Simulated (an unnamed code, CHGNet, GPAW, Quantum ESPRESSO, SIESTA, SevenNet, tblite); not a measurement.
## P3N5 (Imm2) (96 atoms) in tblite

Wanted: tblite inputs and outputs for P3N5 (Imm2) (96 atoms), checked against a plane-wave reference.

Calculated with tblite 0.8.0; the method is named at each step.

### 1. Starting point

The cell holds 96 atoms: 36 P and 60 N. Its edges and angles: a = 7.839 Å, b = 12.872 Å, c = 8.801 Å, α = 90.0°, β = 90.0°, γ = 90.0°. It derives from P3N5 (Imm2), repeated 3×1×2. P3N5, space group Imm2, structure from the Crystallography Open Database, 3 x 1 x 2 conventional cells; positions as listed. Then every atom was moved at random, 0.02 Å r.m.s. a Cartesian component.

The yardstick, on the same geometry:

- method: Kohn-Sham DFT, PBE, SSSP efficiency 1.3.0 pseudopotentials, plane waves (Quantum ESPRESSO 7.5); sssp-pbe-1.3.0-efficiency, cutoffs 60/480 Ry, Γ point
- r.m.s. force component: 1.312 eV/Å
- longest force: 3.931 eV/Å
- pressure: 7.996 GPa
- gap (highest filled to lowest empty level): 2.542 eV
- time: 3.7 min on 4 MPI ranks of Arm Neoverse V2, shared host
- CPU time: 15 min

### 2. GFN1-xTB

Method: GFN1-xTB tight binding, diagonalisation.

Contents of run.py:

```python
import numpy as np
from ase.io import read
from tblite.ase import TBLite

atoms = read("structure.xyz")
atoms.calc = TBLite(method="GFN1-xTB", electronic_temperature=580, accuracy=1.0, max_iterations=250, mixer_damping=0.1, verbosity=1)
energy = atoms.get_potential_energy()
forces = atoms.get_forces()
print(f"energy {energy:.6f} eV")
print("forces (eV/A)")
for i, (a, f) in enumerate(zip(atoms, forces)):
    print(f"{i:4d} {a.symbol:2s} {f[0]:10.5f} {f[1]:10.5f} {f[2]:10.5f}")
stress = -atoms.get_stress(voigt=False) * 160.21766
print("stress (GPa, compression positive)")
for row in stress:
    print(" ".join(f"{x:10.4f}" for x in row))
print("charges (e)")
print(np.array2string(atoms.get_charges(), precision=4, suppress_small=True, max_line_width=110, threshold=100000))
```

Contents of structure.xyz:

```xyz
96
Lattice="7.83930 0.00000 0.00000 0.00000 12.87210 0.00000 0.00000 0.00000 8.80060" Properties=species:S:1:pos:R:3 pbc="T T T"
P 7.82997 4.12178 2.36455
P 0.01709 8.75831 2.37247
P 1.31481 10.55203 0.18736
P 1.28698 2.34041 0.17267
P 0.02070 0.03463 3.01517
P 1.29090 6.42305 0.78158
N 1.29646 5.07933 1.83510
N 1.30469 7.80693 1.87286
N 0.00196 11.51628 4.02073
N 7.80888 1.34810 4.02557
N 1.32516 12.87133 2.10405
N 7.81116 6.48548 4.34908
N 0.00862 2.87318 1.25215
N 0.03214 9.93456 1.24713
N 1.32241 9.34424 3.44323
N 1.28674 3.52245 3.44315
P 7.83420 4.10028 6.76150
P 7.79564 8.78173 6.76449
P 1.31246 10.54997 4.59823
P 1.30611 2.30784 4.60447
P 7.83271 12.87030 7.42832
P 1.31355 6.44969 5.24190
N 1.29662 5.04908 6.26075
N 1.31183 7.80307 6.26286
N 0.02924 11.50689 8.43907
N 0.01811 1.33484 8.47269
N 1.30242 0.00270 6.53357
N 0.03528 6.41558 8.71145
N 7.83483 2.90189 5.66926
N 7.83640 9.95039 5.64523
N 1.29733 9.31296 7.82417
N 1.31034 3.52567 7.85374
P 2.66967 4.08599 2.38927
P 2.59402 8.76539 2.39658
P 3.90523 10.54740 0.20567
P 3.86964 2.32985 0.16193
P 2.61401 0.00541 3.06974
P 3.91918 6.43142 0.83535
N 3.89888 5.10495 1.82551
N 3.91855 7.82096 1.84857
N 2.58924 11.51538 4.09281
N 2.59747 1.32428 4.03798
N 3.90483 12.86489 2.13388
N 2.67281 6.43270 4.32726
N 2.60469 2.92029 1.22795
N 2.61174 9.92954 1.24264
N 3.92396 9.32931 3.47263
N 3.92200 3.52696 3.41419
P 2.63275 4.07621 6.78746
P 2.60618 8.76899 6.80682
P 3.91432 10.50350 4.59022
P 3.92921 2.30668 4.61873
P 2.57129 12.86206 7.44768
P 3.94184 6.41764 5.24797
N 3.90930 5.08422 6.26339
N 3.95375 7.75969 6.26735
[... 36 atom lines left out ...]
N 5.22913 2.87215 5.64418
N 5.24614 9.96468 5.61408
N 6.53351 9.38428 7.85392
N 6.51940 3.54086 7.84512
```

Started as:

```sh
OMP_NUM_THREADS=1 python run.py > output.txt
```

Output:

```text
------------------------------------------------------------
  cycle        total energy    energy error   density error
------------------------------------------------------------
      1     -272.7822442542  -2.7406475E+02   9.6835747E-01
      2     -283.7289797217  -1.0946735E+01   7.6613194E-01
      3     -284.6734096198  -9.4442990E-01   4.4319332E-01
      4     -257.4543378892   2.7219072E+01   6.8729338E-01
      5     -287.7946163227  -3.0340278E+01   5.3760194E-02
      6     -287.9289995153  -1.3438319E-01   2.6462581E-02
      7     -287.9637485885  -3.4749073E-02   1.2812208E-02
      8     -287.9645609414  -8.1235293E-04   1.0141590E-02
      9     -287.9666946657  -2.1337243E-03   7.7510393E-03
     10     -287.9698090819  -3.1144162E-03   1.6184708E-03
     11     -287.9699321512  -1.2306926E-04   5.7078312E-04
     12     -287.9699284662   3.6849837E-06   5.9408075E-04
     13     -287.9699380400  -9.5737772E-06   4.0641069E-04
     14     -287.9699406576  -2.6175976E-06   3.2318937E-04
     15     -287.9699438745  -3.2168553E-06   1.9808976E-04
     16     -287.9699455536  -1.6791704E-06   7.1328369E-05
     17     -287.9699458088  -2.5521598E-07   4.0456530E-06
------------------------------------------------------------
energy -7836.061359 eV
forces (eV/A)
   0 P     1.00062   -1.19115    1.69893
   1 P    -0.58820    0.50213    2.23440
   2 P    -0.59054   -1.76067    1.37862
   3 P     0.40918    0.04262    1.81466
   4 P    -0.89278   -1.19928    0.03322
   5 P     1.37450    0.30060    3.91581
   6 N     0.51970    1.30042   -0.32276
   7 N     0.05777   -3.04496   -1.37218
   8 N     0.09159    1.17835   -0.10164
   9 N     0.98152   -0.99470    0.15997
  10 N     0.20105    0.04788   -1.38423
  11 N     1.15471   -0.09027   -1.86542
  12 N    -0.33861   -0.17480   -0.07242
  13 N    -0.89149    1.62934   -1.22060
  14 N    -0.42356   -0.41431    0.12177
  15 N     0.76702    0.47964   -0.23570
  16 P     0.08338   -0.26275    2.36581
  17 P     1.83574   -0.03423    2.20551
  18 P    -0.40191   -0.84380    1.13130
  19 P    -0.33797    1.08238    0.81933
  20 P    -0.26811    0.04915    1.44717
  21 P     0.28847   -0.24103    0.21308
  22 N     0.67672    2.33612   -1.08817
  23 N    -0.33577   -2.17319   -1.00221
[...]
88 N     0.08771    0.72151    0.05551
  89 N     0.06624   -1.63306   -0.77047
  90 N     0.87761   -0.00885   -2.61076
  91 N     0.13444    0.06032   -1.29461
  92 N     0.11701   -0.56250   -0.48825
  93 N    -0.23935   -0.24482    0.88106
  94 N    -0.03121   -1.72443   -1.21477
  95 N     0.48759    0.61563   -0.40138
stress (GPa, compression positive)
   20.2415     0.4686     1.0934
    0.4686    16.7451     0.3456
    1.0934     0.3456    16.9556
charges (e)
[ 0.4211  0.4198  0.4196  0.4211  0.4086  0.409  -0.237  -0.2273 -0.2378 -0.2057 -0.2966 -0.3012 -0.2511
 -0.2609 -0.2576 -0.2715  0.4201  0.4211  0.4186  0.4165  0.4103  0.4083 -0.2231 -0.2262 -0.2211 -0.2247
 -0.2868 -0.2736 -0.2581 -0.2452 -0.262  -0.2629  0.4195  0.4222  0.4197  0.4193  0.408   0.4113 -0.2123
 -0.2241 -0.2204 -0.2105 -0.2974 -0.2946 -0.2546 -0.2571 -0.2567 -0.2378  0.4195  0.4186  0.4211  0.4174
  0.4083  0.4095 -0.2275 -0.2328 -0.2054 -0.2167 -0.3069 -0.2862 -0.2439 -0.2565 -0.2565 -0.2514  0.4167
  0.4191  0.4188  0.4208  0.4084  0.4072 -0.2079 -0.2197 -0.2299 -0.2086 -0.3039 -0.2826 -0.279  -0.2415
 -0.2533 -0.2606  0.4196  0.4189  0.4213  0.4199  0.4103  0.4096 -0.2226 -0.2172 -0.2228 -0.2371 -0.2946
 -0.2952 -0.2504 -0.2642 -0.2515 -0.2567]
```

Banners, paths, timers and routine set-up lines are dropped from the logs unmarked, and long logs keep their key lines alone; longer cuts are marked.

Numbers from this run, and their distance from the reference:

| Property | Result |
| --- | --- |
| r.m.s. force component | 1.134 eV/Å |
| r.m.s. difference of force components | 745.2 meV/Å |
| longest difference of force vectors | 2850 meV/Å |
| force difference over r.m.s. force | 56.8 % |
| slope of forces against the reference's | 0.7125 |
| correlation of force components | 0.824 |
| pressure | 17.98 GPa |
| pressure difference | 9.985 GPa |

Length of the force difference by element (eV/Å):

```csv
element,atoms,mean,most
N,60,1.2,2.8
P,36,0.84,1.2
```

The surroundings of N59, whose charge lies farthest from its element's mean, nearest first, numbered as they follow in the input and with coordinates relative to it.

```csv
atom,x,y,z,distance (Å),bonds,Mulliken charge (e),Fx,Fy,Fz (eV/Å)
N59,0.00,0.00,0.00,0.00,2,-0.31,-3.08,0.04,-1.60
P85,1.25,-0.02,0.92,1.56,4,0.41,0.13,1.08,1.93
P53,-1.39,-0.01,0.93,1.67,4,0.41,2.79,0.25,0.20
N91,2.56,0.02,0.04,2.56,2,-0.29,0.88,-0.01,-2.61
N89,1.25,-1.33,1.92,2.65,3,-0.22,0.09,0.72,0.06
N27,-2.65,0.01,0.02,2.66,2,-0.29,-0.40,0.06,-2.85
N90,1.25,1.35,1.96,2.69,3,-0.24,0.07,-1.63,-0.77
N58,-1.35,1.35,1.95,2.73,3,-0.22,-0.59,-2.00,-0.84
N57,-1.38,-1.36,1.95,2.74,3,-0.21,0.86,1.76,-0.62
```

Atoms are counted from 1 here, from 0 in the log.

Forces lie 57 % from the reference's.

### 3. GFN2-xTB

Method: GFN2-xTB tight binding, diagonalisation.

Edit run.py of step 2 so:

```diff
@@ -5,3 +5,3 @@
 atoms = read("structure.xyz")
-atoms.calc = TBLite(method="GFN1-xTB", electronic_temperature=580, accuracy=1.0, max_iterations=250, mixer_damping=0.1, verbosity=1)
+atoms.calc = TBLite(method="GFN2-xTB", electronic_temperature=580, accuracy=1.0, max_iterations=250, mixer_damping=0.1, verbosity=1)
 energy = atoms.get_potential_energy()
```

structure.xyz is that of step 2.

Output:

```text
------------------------------------------------------------
  cycle        total energy    energy error   density error
------------------------------------------------------------
      1     -265.2561865688  -2.6768014E+02   4.2679970E-01
      2     -267.9569591400  -2.7007726E+00   3.6302011E-01
      3     -267.6048851954   3.5207394E-01   1.7428579E-01
      4     -269.0203036646  -1.4154185E+00   6.9393944E-02
      5     -268.5428812568   4.7742241E-01   7.1618519E-02
      6     -268.8853376602  -3.4245640E-01   4.9098551E-02
[...]
19     -269.0618560862  -1.1951690E-06   4.9490544E-05
     20     -269.0618564296  -3.4342855E-07   3.6957041E-05
     21     -269.0618565806  -1.5097203E-07   1.8418124E-05
------------------------------------------------------------
energy -7321.546044 eV
forces (eV/A)
   0 P     1.23114   -1.70780    1.29977
   1 P    -0.54528    0.99757    1.84643
   2 P    -0.78786   -2.37247    1.01307
   3 P     0.26641    0.59264    1.60230
   4 P    -1.15599   -1.31309   -0.18031
   5 P     1.79589    0.20468    4.09299
[...]
93 N    -0.21051   -0.38814    0.98075
  94 N    -0.03231   -1.64685   -1.26717
  95 N     0.51990    0.45045   -0.45955
stress (GPa, compression positive)
   13.5760     0.4059     1.3832
    0.4059     2.5106     0.3950
    1.3832     0.3950     3.0191
charges (e)
[ 0.4705  0.4514  0.4489  0.4745  0.4952  0.5052 -0.2753 -0.2506 -0.263  -0.2377 -0.3459 -0.3527 -0.292
 -0.2954 -0.2889 -0.3223  0.4787  0.4652  0.4494  0.4737  0.5201  0.5055 -0.2605 -0.2563 -0.2516 -0.2567
 -0.3424 -0.3242 -0.3067 -0.2752 -0.2957 -0.3109  0.4786  0.4587  0.4581  0.4672  0.5023  0.5195 -0.2429
 -0.2508 -0.2443 -0.2429 -0.3468 -0.3453 -0.2938 -0.287  -0.2897 -0.2775  0.4811  0.4474  0.4495  0.4842
  0.5227  0.5049 -0.2627 -0.2583 -0.2313 -0.2498 -0.3612 -0.3359 -0.2922 -0.2841 -0.2886 -0.2962  0.4719
  0.4488  0.4598  0.462   0.4947  0.5147 -0.2408 -0.2449 -0.2558 -0.2423 -0.3524 -0.331  -0.327  -0.274
 -0.2839 -0.3082  0.4785  0.4429  0.4504  0.4884  0.4928  0.5089 -0.256  -0.2385 -0.2471 -0.2715 -0.3446
 -0.3503 -0.3007 -0.2949 -0.2793 -0.2977]
```

Against the reference:

```yaml
r_m_s_force_component: 1.095 eV/Å
r_m_s_difference_of_force_components: 625.5 meV/Å
longest_difference_of_force_vectors: 2013 meV/Å
force_difference_over_r_m_s_force: 47.68 %
slope_of_forces_against_the_reference_s: 0.7349
correlation_of_force_components: 0.8802
pressure: 6.369 GPa
pressure_difference: -1.627 GPa
```

Against the first run (57 %), the force difference from the reference is 48 %.

### 4. All runs compared

Differences are against the plane-wave reference, forces as r.m.s. over components; share is that over the reference's r.m.s. force, slope the least-squares factor from reference forces to these. Total energies of different programs have different zeros and aren't compared.

```csv
run,"Δ force, r.m.s. (meV/Å)",share (%),slope,Δ pressure (GPa),cores,CPU time,memory (GiB)
reference,-,-,-,-,4,15 min,3.2
tblite GFN1-xTB,745,56.8,0.713,9.98,1,-,-
tblite GFN2-xTB,626,47.7,0.735,-1.63,1,-,-
```

CPU time is summed over cores on a shared host, where runs went side by side, so it is rough. Memory under MPI is the largest rank's times the ranks.

### 5. Summary of results

| Quantity | Value |
| --- | --- |
| nearest in forces | tblite GFN2-xTB, 48 % |

In words: Tight binding differs by 48 % (tblite GFN2-xTB) to 57 % (tblite GFN1-xTB); it is another model, with fitted parameters of its own, and the xTB methods hold dispersion. Of the electronic-structure runs, tblite GFN2-xTB comes nearest, at 48 %; its pressure misses by -1.6 GPa. Periodic xTB results under one method name differ between programs and library versions. The reference's pressure holds the uncorrected Pulay stress of its 60 Ry basis, so small pressure differences, and their order, may be the reference's own error. The reference's stress is far from hydrostatic: its diagonal is 14.1, 7.7, 2.2 GPa, compression counted positive. The reference's pressure of 8.0 GPa belongs to a cell and atoms that aren't relaxed at this level. The electronic-structure runs sample only Γ, in a cell whose shortest periodic width is 8 Å.

[Also dropped from logs without a mark: logging warnings of Python, and SIESTA's first energy breakdown and zero terms.]

[Logs are printed without paths, hosts, clocks, repeated set-up lines and the standing remarks that a program may print on its own settings, such as how far it seeks lower states.]

[Hosts, paths, dates, database ids (printed as entryN), source tags and the programs' standing remarks are cut or masked in the printed files.]
